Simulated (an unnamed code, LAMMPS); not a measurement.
# A vacancy of O at several sites of amorphous SiO1.7 (154 atoms): runs compared

Aim: make a vacancy of O at several sites of amorphous SiO1.7 (154 atoms), relax each, and compare their energies.

Computed with the unnamed code: Kohn-Sham DFT, PBEsol, PAW (set soft_1), plane waves.

**1. The cell as built**

The cell holds 154 atoms: 57 Si and 97 O. Cell: a = 13.312 Å, b = 13.312 Å, c = 13.312 Å, α = 90.0°, β = 90.0°, γ = 90.0°. 154 atoms (57 Si, 97 O) placed at random at 2.22 g/cm³, melted at 5000 K for 10 ps at fixed volume with the Tersoff Si-O potential (Munetoh et al., Comput. Mater. Sci. 39, 334 (2007)). Quenched from 5000 K to 100 K at 1000 K/ps and fixed volume, held 5 ps.

What the set-up can't give: The quench rate of 1000 K/ps far exceeds what a furnace or splat quench reaches, so expect more defects and frozen-in strain than in a real sample. The network of bonds at the start is that of the classical potential that made the cell, and needn't be the one that DFT or experiment would give. The Brillouin zone is sampled at Γ only, in a cell whose shortest periodic width is 13 Å.

**2. The reference run**

The reference is a single point at the end of the relaxation.

Every defect cell starts from the geometry of this run and is relaxed in the fixed cell.

Its input, with most atom lines left out:

```yaml
crystal:
  lattice:
    - [13.3125, 0.0, 0.0]
    - [0.0, 13.3125, 0.0]
    - [0.0, 0.0, 13.3125]
  atoms:
    - { symbol: Si, position: [0.17408, 0.12016, 0.97796] }
    - { symbol: Si, position: [0.67183, 0.47419, 0.24341] }
    - { symbol: Si, position: [0.2393, 0.961, 0.11929] }
    - { symbol: Si, position: [0.74203, 0.35005, 0.49743] }
    - { symbol: Si, position: [0.69587, 0.19169, 0.66956] }
    - { symbol: Si, position: [0.79296, 0.7247, 0.3277] }
    - { symbol: Si, position: [0.17807, 0.53501, 0.27821] }
    [... atom lines 8 to 154 left out ...]
kpoints:
  mp_grid: { grid: [1, 1, 1] }
hamiltonian:
  xc: pbesol
  pseudopotentials: { kind: paw, paw: { folder: soft_1 }, xc_functional: pbe }
scf:
  occupations: { method: fermi_dirac, width: 0.025 }
output:
  forces: true
  stress: true
  populations: true
  dos:
    method: { smearing: { sigma: 0.15 } }
    de: 0.1
    projected: { site_lists: { O: [O], Si: [Si] } }
  eigenvalues: true
  write_density: true
  write_potential: true
  volumetric_format: npy
  elf: true
```

```
free energy per atom   : -584.0767 eV/atom
r.m.s. force component : 0.00917 eV/Å
pressure               : -4.751 GPa
```

Filled and empty levels are parted by 1.23 eV (at Γ alone); a semilocal functional tends to put such gaps too low. In a disordered cell it changes from sample to sample, and tail or defect levels can set it.

**3. The runs**

Each row is one run, on 8 threads of Arm Neoverse V2, shared host. The free energy is the program's total, comparable only between runs with the same functional, potentials and atoms.

| run | atoms | outcome | ionic steps, all passes | free energy (eV) | time | host memory (GiB) |
| --- | --- | --- | --- | --- | --- | --- |
| Single point at the start | 154 | converged | - | -89898.699 | 30 s | 3.3 |
| Relaxation | 154 | converged | 42 | -89947.806 | 10 min | 3.3 |
| Single point at the relaxed geometry | 154 | converged | - | -89947.806 | 36 s | 3.4 |
| Vacancy of O, site O87 | 153 | converged | 6 | -89385.380 | 2.1 min | 3.4 |
| Vacancy of O, site O64 | 153 | converged | 21 | -89384.360 | 7.2 min | 3.4 |
| Vacancy of O, site O109 | 153 | converged | 10 | -89384.587 | 3.6 min | 3.4 |
| Vacancy of O, site O74 | 153 | converged | 20 | -89384.185 | 6.6 min | 3.4 |
| Vacancy of O, site O71 | 153 | converged | 10 | -89384.879 | 3.9 min | 3.4 |
| Vacancy of O, site O135 | 153 | converged | 41 | -89388.202 | 16 min | 3.4 |

In some runs the program notes that the exchange-correlation potential is rough where the density is thin.

The surroundings of site O135, the cheapest one, after relaxation: 14 atoms, nearest first, with positions taken from that point. Atoms keep their numbers of the cell before the removal, where the removed atom was number 135.

| atom | x | y | z | distance (Å) | bonds |
| --- | --- | --- | --- | --- | --- |
| O93 | 0.58 | 0.93 | 0.00 | 1.10 | 2 |
| Si53 | 1.08 | -0.67 | 0.43 | 1.34 | 2 |
| Si9 | -0.68 | 1.96 | 0.08 | 2.08 | 4 |
| Si40 | 0.09 | -1.64 | -1.50 | 2.23 | 4 |
| O121 | -0.64 | -0.60 | -2.52 | 2.67 | 2 |
| O130 | -1.68 | 1.73 | 1.34 | 2.75 | 2 |
| O92 | -1.19 | -2.37 | -0.77 | 2.76 | 2 |
| Si12 | -2.44 | 1.88 | -1.56 | 3.45 | 4 |
| O143 | -0.20 | 3.51 | 0.23 | 3.52 | 2 |
| O62 | -0.06 | 1.45 | 3.34 | 3.64 | 2 |
| O78 | 2.26 | 1.72 | -2.34 | 3.68 | 2 |
| Si38 | -1.63 | 1.67 | 2.95 | 3.77 | 4 |
| Si25 | 3.17 | -2.06 | 0.17 | 3.78 | 2 |
| Si6 | -2.78 | -2.53 | -0.49 | 3.79 | 4 |

The column of bonds counts only the pairs O-Si within 2.12 Å, Si-Si within 2.51 Å; other neighbours, such as metal atoms beside each other in a compound, aren't counted, and periodic images can show an atom twice.

**4. The sites compared**

All these cells hold the same atoms, so their energies can be compared with no chemical potential.

| site | neighbours | mean distance (Å) | atoms within 6 Å | energy over the best site (eV) | before relaxation (eV) | gain on relaxing (eV) |
| --- | --- | --- | --- | --- | --- | --- |
| O135 | Si2 | 1.65 | 58 | 0.00 | 1.22 | 4.40 |
| O87 | Si | 1.55 | 52 | 2.82 | 0.00 | 0.36 |
| O71 | Si2 | 1.66 | 57 | 3.32 | 0.54 | 0.40 |
| O109 | Si2 | 1.65 | 51 | 3.61 | 1.21 | 0.78 |
| O64 | Si3 | 1.83 | 66 | 3.84 | 1.74 | 1.08 |
| O74 | Si2 | 1.67 | 67 | 4.02 | 1.55 | 0.72 |

Neighbours are those of the relaxed host within 2.16 Å (O-Si); other pairs aren't counted.

**5. What came out**

The cheapest site is O135 (2 neighbours, Si2); the dearest, O74 (2 neighbours, Si2), costs 4.0 eV more. By coordination the energies over the best site are 2.82 eV with 1 neighbour, 0.00 to 4.02 eV with 2 neighbours and 3.84 eV with 3 neighbours. The chemistry differs between sites, which can decide the order more than coordination does: at O135 O moved to within 1.1 Å of the empty place. At O135 (largest move 1.7 Å) other atoms changed place, so the end state is more than the plain defect. Relaxation changes the order: the best site before relaxing was O87.

**Limits.** Defects are neutral and interact with their images. The defect cells ran without spin polarisation, so cut bonds can't carry moments. In a disordered cell the relaxation can also rearrange atoms far from the site. Only 6 of the 97 O sites were tried; unless symmetry makes the others alike to these, a cheaper one may exist. The stress is far from hydrostatic: its diagonal is -6.4, -1.8, -6.1 GPa, compression counted positive. The pressure of -4.8 GPa shows the cell to be stretched for this functional.

The DFT runs together took 51 min of wall time.

[Logs are printed without paths, hosts, clocks, repeated set-up lines and the standing remarks that a program may print on its own settings, such as how far it seeks lower states.]

[Hosts, paths, dates, database ids (printed as entryN), source tags and the programs' standing remarks are cut or masked in the printed files.]
